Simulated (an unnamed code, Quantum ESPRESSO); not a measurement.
# The valence band of InAs as photoemission sees it, part 6 of 6

Wanted: projected DOS of InAs, weighted into photoemission and X-ray emission spectra, at several levels of theory.

What experiments report for this system:
- Spin–orbit splitting, valence-band spin-orbit splitting at Gamma: 0.38 eV (literature data; literature handbook value quoted for comparison with the calculation; temperature not stated). Quoted in “A single-source precursor approach to solution processed indium arsenide thin films”, 2016, pmc:5059786.

The unnamed code and Quantum ESPRESSO 7.5; DFT, PBE, plane-wave PAW, default files, scalar-relativistic (the session's first sound run).

So far. Step 2 (The base run): At this lattice the functional leaves a pressure of 4.3 GPa, which widens the bands against the functional's own equilibrium. At the Fermi level the DOS is 0.00 states/eV a cell, a small value. Step 5 (Quantum ESPRESSO: self-consistent run): The run ends at a pressure of 3.85 GPa.

The database entry behind the starting cell differs from later determinations by our own check (about 0.4 % short), so it need not match the best structure at ambient conditions.

## Step 8: Quantum ESPRESSO: bands

Level of this step: DFT, PBE, plane waves, ultrasoft GBRV pseudopotentials, scalar-relativistic (Quantum ESPRESSO).

The bands are solved at chosen points on the fixed potential.

Contents of bands.in:

```
&control
  calculation = 'bands'
  prefix = 'pes'
  outdir = './tmp'
  pseudo_dir = './pp'
  verbosity = 'high'
/
&system
  ibrav = 0
  nat = 2
  ntyp = 2
  ecutwfc = 40.0
  ecutrho = 200.0
  occupations = 'smearing'
  nbnd = 17
  smearing = 'fd'
  degauss = 0.00367
/
&electrons
  conv_thr = 2e-09
  mixing_beta = 0.5
  electron_maxstep = 120
  diago_full_acc = .true.
/
ATOMIC_SPECIES
In 114.8180 in_pbe_v1.4.uspp.F.UPF
As 74.9216 as_pbe_v1.uspp.F.UPF
CELL_PARAMETERS angstrom
 0.000000000 3.018000000 3.018000000
 3.018000000 0.000000000 3.018000000
 3.018000000 3.018000000 0.000000000
ATOMIC_POSITIONS crystal
In 0.000000000 0.000000000 0.000000000
As 0.750000000 0.750000000 0.750000000
K_POINTS crystal
92
 0.00000000 0.00000000 0.00000000 1
 -0.03333333 -0.03333333 0.00000000 1
 -0.06666667 -0.06666667 0.00000000 1
 -0.10000000 -0.10000000 0.00000000 1
 -0.13333333 -0.13333333 0.00000000 1
 -0.16666667 -0.16666667 0.00000000 1
 ! [... 84 more points ...]
 -0.50000000 -0.48333333 0.01666667 1
 -0.50000000 -0.50000000 0.00000000 1
```

Command:

```sh
$ OMP_NUM_THREADS=1 mpirun -n 4 pw.x -nk 4 -in bands.in > bands.out
```

Numbers of over 12 decimals in the logs are rounded to 6 here.

Output:

```text
[banner, memory and clock lines left out]
Program PWSCF v.7.5 starts

          URL

     Atomic positions and unit cell read from directory:
     ./tmp/pes.save/

     Message from routine setup:
     using ibrav=0 with symmetry is DISCOURAGED, use correct ibrav instead

     G-vector sticks info

     bravais-lattice index     =            0
     lattice parameter (alat)  =       8.0655  a.u.
     unit-cell volume          =     371.0089 (a.u.)^3
     number of atoms/cell      =            2
     number of atomic types    =            2
     number of electrons       =        18.00
     number of Kohn-Sham states=           17
     kinetic-energy cutoff     =      40.0000  Ry
     charge density cutoff     =     200.0000  Ry
     Exchange-correlation= SLA  PW   PBE  PBE
                           (   1   4   3   4   0   0   0)

     celldm(1)=   8.065534  celldm(2)=   0.000000  celldm(3)=   0.000000
     celldm(4)=   0.000000  celldm(5)=   0.000000  celldm(6)=   0.000000

     crystal axes: (cart. coord. in units of alat)
               a(1) = (   0.000000   0.707107   0.707107 )
               a(2) = (   0.707107   0.000000   0.707107 )
               a(3) = (   0.707107   0.707107   0.000000 )

     reciprocal axes: (cart. coord. in units 2 pi/alat)
               b(1) = ( -0.707107  0.707107  0.707107 )
               b(2) = (  0.707107 -0.707107  0.707107 )
               b(3) = (  0.707107  0.707107 -0.707107 )

     PseudoPot. # 1 for In read from file:
     ./pp/in_pbe_v1.4.uspp.F.UPF
     Pseudo is Ultrasoft + core correction, Zval = 13.0
     Generated by new atomic code, or converted to UPF format
     Using radial grid of  889 points,  6 beta functions with:
                l(1) =   0
                l(2) =   0
                l(3) =   1
                l(4) =   1
                l(5) =   2
                l(6) =   2
     Q(r) pseudized with  6 coefficients,  rinner =    1.400   1.400   1.400
                                                       1.400   1.400

     PseudoPot. # 2 for As read from file:
     ./pp/as_pbe_v1.uspp.F.UPF
     Pseudo is Ultrasoft + core correction, Zval =  5.0
     Generated by new atomic code, or converted to UPF format
     Using radial grid of  875 points,  6 beta functions with:
                l(1) =   0
                l(2) =   0
                l(3) =   1
                l(4) =   1
                l(5) =   2
                l(6) =   2
     Q(r) pseudized with  8 coefficients,  rinner =    1.300   1.300   1.300
                                                       1.300   1.300

     atomic species   valence    mass     pseudopotential
     In               13.00   114.81800     In( 1.00)
     As                5.00    74.92160     As( 1.00)

     24 Sym. Ops. (no inversion) found

                                    s                        frac. trans.

      isym =  1     identity

 cryst.   s( 1) = (     1          0          0      )
                  (     0          1          0      )
                  (     0          0          1      )

 cart.    s( 1) = (  1.0000000 -0.0000000  0.0000000 )
                  ( -0.0000000  1.0000000  0.0000000 )
                  ( -0.0000000  0.0000000  1.0000000 )

      isym =  2     180 deg rotation - cart. axis [0,0,1]

 cryst.   s( 2) = (     0          1         -1      )
                  (     1          0         -1      )
                  (     0          0         -1      )

 cart.    s( 2) = ( -1.0000000  0.0000000  0.0000000 )
                  (  0.0000000 -1.0000000  0.0000000 )
                  (  0.0000000 -0.0000000  1.0000000 )

      isym =  3     180 deg rotation - cart. axis [0,1,0]

 cryst.   s( 3) = (     0         -1          1      )
                  (     0         -1          0      )
                  (     1         -1          0      )

 cart.    s( 3) = ( -1.0000000 -0.0000000 -0.0000000 )
                  (  0.0000000  1.0000000 -0.0000000 )
                  (  0.0000000  0.0000000 -1.0000000 )

      isym =  4     180 deg rotation - cart. axis [1,0,0]

 cryst.   s( 4) = (    -1          0          0      )
                  (    -1          0          1      )
                  (    -1          1          0      )

 cart.    s( 4) = (  1.0000000  0.0000000 -0.0000000 )
                  ( -0.0000000 -1.0000000 -0.0000000 )
                  ( -0.0000000 -0.0000000 -1.0000000 )

      isym =  5     120 deg rotation - cart. axis [-1,-1,-1]

 cryst.   s( 5) = (     0          0          1      )
[...]
cart.    s( 5) = (  0.0000000  1.0000000 -0.0000000 )
[...]
isym =  6     120 deg rotation - cart. axis [-1,1,1]

 cryst.   s( 6) = (     1         -1          0      )
[...]
cart.    s( 6) = ( -0.0000000 -1.0000000 -0.0000000 )
[...]
isym =  7     120 deg rotation - cart. axis [1,1,-1]

 cryst.   s( 7) = (    -1          1          0      )
[...]
cart.    s( 7) = ( -0.0000000  1.0000000  0.0000000 )
[...]
isym =  8     120 deg rotation - cart. axis [1,-1,1]

 cryst.   s( 8) = (     0          0         -1      )
[...]
cart.    s( 8) = (  0.0000000 -1.0000000  0.0000000 )
[...]
isym =  9     120 deg rotation - cart. axis [1,1,1]

 cryst.   s( 9) = (     0          1          0      )
[...]
cart.    s( 9) = ( -0.0000000  0.0000000  1.0000000 )
[...]
isym = 10     120 deg rotation - cart. axis [-1,1,-1]

 cryst.   s(10) = (    -1          0          1      )
[...]
cart.    s(10) = (  0.0000000 -0.0000000  1.0000000 )
[...]
isym = 11     120 deg rotation - cart. axis [1,-1,-1]

 cryst.   s(11) = (     1          0         -1      )
[...]
cart.    s(11) = (  0.0000000  0.0000000 -1.0000000 )
[...]
isym = 12     120 deg rotation - cart. axis [-1,-1,1]

 cryst.   s(12) = (     0         -1          0      )
[...]
cart.    s(12) = ( -0.0000000 -0.0000000 -1.0000000 )
[...]
isym = 13     inv. 180 deg rotation - cart. axis [1,1,0]

 cryst.   s(13) = (     1          0         -1      )
[...]
cart.    s(13) = (  0.0000000 -1.0000000  0.0000000 )
[...]
isym = 14     inv. 180 deg rotation - cart. axis [1,-1,0]

 cryst.   s(14) = (     0          1          0      )
[...]
cart.    s(14) = ( -0.0000000  1.0000000  0.0000000 )
[...]
isym = 15     inv.  90 deg rotation - cart. axis [0,0,-1]

[...]
Band Structure Calculation
     Davidson diagonalization with overlap

     Computing kpt #:     1  of    23 on this pool

     Computing kpt #:     2  of    23 on this pool

     Computing kpt #:     3  of    23 on this pool

     Computing kpt #:     4  of    23 on this pool

     Computing kpt #:     5  of    23 on this pool

     Computing kpt #:     6  of    23 on this pool

     Computing kpt #:     7  of    23 on this pool

     Computing kpt #:     8  of    23 on this pool

     Computing kpt #:     9  of    23 on this pool

     Computing kpt #:    10  of    23 on this pool

     Computing kpt #:    11  of    23 on this pool

     Computing kpt #:    12  of    23 on this pool

     Computing kpt #:    13  of    23 on this pool

     Computing kpt #:    14  of    23 on this pool

     Computing kpt #:    15  of    23 on this pool

     Computing kpt #:    16  of    23 on this pool

     Computing kpt #:    17  of    23 on this pool

     Computing kpt #:    18  of    23 on this pool

     Computing kpt #:    19  of    23 on this pool

     Computing kpt #:    20  of    23 on this pool

     Computing kpt #:    21  of    23 on this pool

     Computing kpt #:    22  of    23 on this pool

     Computing kpt #:    23  of    23 on this pool

     ethr =  1.11E-11,  avg # of iterations = 60.8

     End of band structure calculation

          k = 0.0000 0.0000 0.0000 (  1591 PWs)   bands (ev):

    -7.6977  -7.6977  -7.6977  -7.5707  -7.5707  -5.2033   6.5250   6.7093
     6.7093   6.7093  10.6116  10.6116  10.6116  14.2544  16.4586  16.4586
    17.1958

          k = 0.0000-0.0000-0.0471 (  1587 PWs)   bands (ev):

    -7.7005  -7.6966  -7.6966  -7.5707  -7.5705  -5.1875   6.1063   6.6629
     6.6629   7.1283  10.5469  10.6746  10.6746  14.3545  16.0672  16.4704
    17.2313

          k = 0.0000-0.0000-0.0943 (  1579 PWs)   bands (ev):

    -7.7080  -7.6939  -7.6939  -7.5716  -7.5697  -5.1404   5.6115   6.5328
     6.5328   7.6215  10.3729  10.8543  10.8543  14.6279  15.4552  16.5060
    17.3378

          k =-0.0000 0.0000-0.1414 (  1571 PWs)   bands (ev):

    -7.7198  -7.6897  -7.6897  -7.5732  -7.5681  -5.0630   5.1195   6.3414
     6.3414   8.1027  10.1317  11.1285  11.1285  14.7564  15.1386  16.5651
    17.5151

          k =-0.0000 0.0000-0.1886 (  1575 PWs)   bands (ev):

    -7.7352  -7.6841  -7.6841  -7.5756  -7.5664  -4.9567   4.6336   6.1127
     6.1127   8.5543   9.8615  11.4727  11.4727  14.2562  15.6164  16.6473
    17.7630

          k = 0.0000-0.0000-0.2357 (  1579 PWs)   bands (ev):

    -7.7529  -7.6772  -7.6772  -7.5788  -7.5644  -4.8234   4.1554   5.8670
     5.8670   8.9504   9.5894  11.8669  11.8669  13.8230  16.2006  16.7522
    18.0809

          k =-0.0000 0.0000-0.2828 (  1571 PWs)   bands (ev):

    -7.7717  -7.6696  -7.6696  -7.5819  -7.5620  -4.6658   3.6864   5.6192
     5.6192   9.2341   9.3536  12.2963  12.2963  13.5336  16.8293  16.8788
    18.4676

          k =-0.0000 0.0000-0.3300 (  1587 PWs)   bands (ev):

    -7.7911  -7.6614  -7.6614  -7.5861  -7.5596  -4.4869   3.2288   5.3798
     5.3798   9.0763   9.4566  12.7507  12.7507  13.4289  17.0257  17.4735
    18.9214

          k = 0.0000-0.0000-0.3771 (  1596 PWs)   bands (ev):

[...]
19.4395

          k = 0.0000-0.0000-0.4243 (  1588 PWs)   bands (ev):

[...]
20.0172

          k = 0.0000-0.0000-0.4714 (  1580 PWs)   bands (ev):

[...]
20.6367

          k =-0.0000 0.0000-0.5185 (  1600 PWs)   bands (ev):

[...]
20.6837

          k =-0.0000 0.0000-0.5657 (  1596 PWs)   bands (ev):

[...]
20.0796

          k =-0.0000 0.0000-0.6128 (  1600 PWs)   bands (ev):

[...]
19.5453

          k = 0.0000-0.0000-0.6600 (  1596 PWs)   bands (ev):

[...]
19.1577

          k = 0.0000 0.0000-0.7071 (  1588 PWs)   bands (ev):

[...]
19.0100

          k = 0.0118 0.0118-0.7071 (  1588 PWs)   bands (ev):

[...]
k = 0.0236 0.0236-0.7071 (  1588 PWs)   bands (ev):

[...]
k = 0.0354 0.0354-0.7071 (  1588 PWs)   bands (ev):

[...]
k = 0.0471 0.0471-0.7071 (  1588 PWs)   bands (ev):

[...]
k = 0.0589 0.0589-0.7071 (  1598 PWs)   bands (ev):

[...]
k = 0.0707 0.0707-0.7071 (  1596 PWs)   bands (ev):

[...]
k = 0.0825 0.0825-0.7071 (  1586 PWs)   bands (ev):

[...]
k = 0.0943 0.0943-0.7071 (  1586 PWs)   bands (ev):

[...]
k = 0.1061 0.1061-0.7071 (  1594 PWs)   bands (ev):

[...]
k = 0.1179 0.1179-0.7071 (  1600 PWs)   bands (ev):

[...]
k = 0.1296 0.1296-0.7071 (  1596 PWs)   bands (ev):

[...]
k = 0.1414 0.1414-0.7071 (  1596 PWs)   bands (ev):

[...]
k = 0.1532 0.1532-0.7071 (  1596 PWs)   bands (ev):

[...]
k = 0.1650 0.1650-0.7071 (  1596 PWs)   bands (ev):

[...]
k = 0.1768 0.1768-0.7071 (  1580 PWs)   bands (ev):

[...]
k = 0.5303-0.0000-0.5303 (  1580 PWs)   bands (ev):

[...]
k = 0.4950-0.0000-0.4950 (  1584 PWs)   bands (ev):

[...]
k = 0.3889-0.0000-0.3889 (  1584 PWs)   bands (ev):

[...]
k = 0.3182-0.0000-0.3182 (  1572 PWs)   bands (ev):

[...]
k = 0.2828-0.0000-0.2828 (  1580 PWs)   bands (ev):

[...]
k = 0.2475-0.0000-0.2475 (  1574 PWs)   bands (ev):

[...]
k = 0.1414-0.0000-0.1414 (  1560 PWs)   bands (ev):

[...]
k = 0.0707-0.0000-0.0707 (  1569 PWs)   bands (ev):

[...]
k = 0.0354-0.0000-0.0354 (  1585 PWs)   bands (ev):

[...]
k = 0.0000 0.0000 0.0000 (  1591 PWs)   bands (ev):

[...]
k = 0.3300-0.0000-0.7071 (  1600 PWs)   bands (ev):

[...]
k = 0.2828-0.0000-0.7071 (  1598 PWs)   bands (ev):

[...]
k = 0.2593-0.0000-0.7071 (  1590 PWs)   bands (ev):

[...]
k = 0.2357-0.0000-0.7071 (  1600 PWs)   bands (ev):

[...]
k = 0.2121-0.0000-0.7071 (  1600 PWs)   bands (ev):

[...]
k = 0.1886-0.0000-0.7071 (  1598 PWs)   bands (ev):

[...]
k = 0.1650 0.0000-0.7071 (  1598 PWs)   bands (ev):

[...]
18.7532

          k = 0.1414 0.0000-0.7071 (  1594 PWs)   bands (ev):

[...]
18.8027

          k = 0.1179 0.0000-0.7071 (  1602 PWs)   bands (ev):

[...]
18.8525

          k = 0.0943 0.0000-0.7071 (  1594 PWs)   bands (ev):

[...]
18.9005

          k = 0.0707 0.0000-0.7071 (  1594 PWs)   bands (ev):

    -7.8808  -7.6173  -7.6164  -7.6066  -7.5478  -3.1578   0.8495   4.2912
     4.2954   8.4132   8.9226  15.4779  15.5741  16.2527  18.2843  18.6967
    18.9438

          k = 0.0471 0.0000-0.7071 (  1588 PWs)   bands (ev):

    -7.8819  -7.6156  -7.6155  -7.6080  -7.5472  -3.1605   0.8428   4.3282
     4.3299   8.3225   8.8390  15.6617  15.8106  16.1788  18.2605  18.7600
    18.9789

          k = 0.0236 0.0000-0.7071 (  1588 PWs)   bands (ev):

    -7.8826  -7.6147  -7.6147  -7.6092  -7.5469  -3.1622   0.8386   4.3514
     4.3518   8.2669   8.7877  15.8162  15.9687  16.0922  18.2431  18.8624
    19.0019

          k = 0.0000 0.0000-0.7071 (  1588 PWs)   bands (ev):

    -7.8828  -7.6144  -7.6144  -7.6096  -7.5468  -3.1628   0.8372   4.3593
     4.3593   8.2482   8.7704  15.9066  16.0248  16.0248  18.2365  19.0100
    19.0100

     XML data file, pseudopotentials, collected wavefunctions

```

Hardware: 4 MPI ranks of Arm Neoverse N1, shared host.

The electronic bands at the labelled points (eV, zero at the Fermi level; # counts the bands kept):

```csv
point,#1,#2,#3,#4,#5,#6,#7,#8
Γ,-12.01,-0.28,-0.10,-0.10,-0.10,3.81,3.81,3.81
0.47 of the way,-11.29,-3.58,-1.43,-1.43,2.27,2.65,5.95,5.95
X,-9.97,-5.97,-2.44,-2.44,1.44,1.97,9.10,9.22
0.53 of the way,-9.96,-5.92,-2.90,-2.33,1.74,2.68,8.11,8.43
U,-9.98,-5.83,-3.40,-2.07,2.01,4.18,7.24,7.33
jump to K,-9.98,-5.83,-3.40,-2.07,2.01,4.18,7.24,7.33
0.53 of the way,-11.22,-3.97,-1.96,-0.61,2.17,4.27,4.59,5.07
Γ,-12.01,-0.28,-0.10,-0.10,-0.10,3.81,3.81,3.81
0.47 of the way,-11.47,-3.58,-0.62,-0.62,1.17,4.49,4.49,4.88
L,-10.52,-5.90,-1.10,-1.10,0.86,4.59,4.59,6.77
0.47 of the way,-10.28,-5.76,-2.75,-1.68,2.59,3.97,5.66,6.95
W,-9.91,-5.83,-3.07,-3.00,4.13,4.20,4.92,5.99
0.47 of the way,-9.94,-5.89,-2.81,-2.78,2.49,2.92,7.09,7.45
X,-9.97,-5.97,-2.44,-2.44,1.44,1.97,9.10,9.22
```

The electronic bands as a text plot (rows in eV, shown from -8.0 to 3.8 only):

```
    3.6 |***                       *****                *   *
    3.1 |   *           *                             **    **
    2.6 |    ******    *    *****                            **
    2.1 |    ****  ****  ***     *                   *        ***
    1.6 |   *    ********         **               **          **
    1.1 |  *                        *    **********
    0.6 | *                          *  *
    0.1 |*                            **
   -0.4 |***                     ****** ****
   -0.9 |*  **                 **  *  **    *******
   -1.4 | *   *             ***  **  *  *         ****
   -1.9 |  *   ***        **        *    *         ** **
   -2.3 |   *     ********      *  *                 *  *      **
   -2.8 |    *         **     **  *       *           *  ******
   -3.3 |                *****   *         *           ***
   -3.8 |     **                            *
   -4.3 |       *               *            *
   -4.8 |        *             *              *
   -5.3 |         *         ***                *
   -5.8 |          *********                    *****************
   -6.3 |
   -6.8 |
   -7.3 |
   -7.8 |
         Γ           X  U|K            Γ         L        W     X
```

Of the bands kept, 1 crosses the Fermi level on this path.

## Step 9: One cell, several programs

Same cell, functional and SCF mesh; potentials, basis and cutoffs are each program's own. Levels count from each run's own zero.

```csv
quantity,unnamed code,QE
```

## Step 10: Summary of results

| Property | Result |
| --- | --- |
| least gap on the mesh and the path | under 0.05 eV or none |
| strongest listed peak within 13 eV of the zero, at 1486.7 eV | 10.3 eV binding, mostly As 4s |
| strongest listed peak within 13 eV of the zero, at 21.2 eV | 2.1 eV binding, mostly As 4p |
| PBE (14 s on 4 threads) | no clear gap, highest Al Kα peak within 13 eV at 10.3 eV (As 4s) |
| spin–orbit (78 s on 4 threads) | no clear gap, highest Al Kα peak within 13 eV at 10.6 eV (As 4s) |
| LDA (14 s on 4 threads) | no clear gap, highest Al Kα peak within 13 eV at 10.5 eV (As 4s) |
| qe | no clear gap, highest Al Kα peak within 13 eV at 10.3 eV (As 4s) |

InAs is without a gap at the base level, and its valence spectrum changes with photon energy as the shells' cross sections do. At 21.2 eV the valence spectrum has its highest listed peaks within 10.8 eV at 2.1 eV (As 4p) and 5.7 eV (As 4p). At 1486.7 eV the valence spectrum has its highest listed peaks within 13 eV at 2.1 eV (As 4p), 5.7 eV (mixed, As 4p leading) and 10.3 eV (As 4s), and the deeper In 4d line at 14.5 eV is higher still (without the spin–orbit splitting that a measurement shows). The shell named is the one with most of the intensity, cross sections included, not always the one with most states there. In the main run, from 1486.7 eV towards hard X-rays the As 4s share grows by 9 points, as its cross section falls more slowly with photon energy than those of the shells it gains on. No difference from the measured values is worked out, since they weren't matched one to one with these outputs. At 21.2 eV the area is led by As 4p (89 %), at 5414.7 eV by In 4d (70 %), a shell that the model's window at 21.2 eV leaves out. These are Kohn–Sham levels; self-energy shifts and satellites are missing. Semilocal functionals underbind filled localised shells, so the In 4d peak should lie deeper in a measurement, and spin–orbit coupling splits d and f lines of heavy atoms. Each run has its own recipe for the spectra (widths, photon energies, in some runs the light), so peak heights and places can differ between runs for that reason too.

[Logs are printed without paths, hosts, clocks, repeated set-up lines and the standing remarks that a program may print on its own settings, such as how far it seeks lower states.]

[Hosts, paths, dates, database ids (printed as entryN), source tags and the programs' standing remarks are cut or masked in the printed files.]

[Maps of the electrostatic potential energy from the unnamed code leave out the sawtooth potential of an applied field or a dipole correction, so their vacuum need not be flat; work functions include it.]

[Peak lists hold at most the 14 tallest peaks of each spectrum; further lines can be left out.]
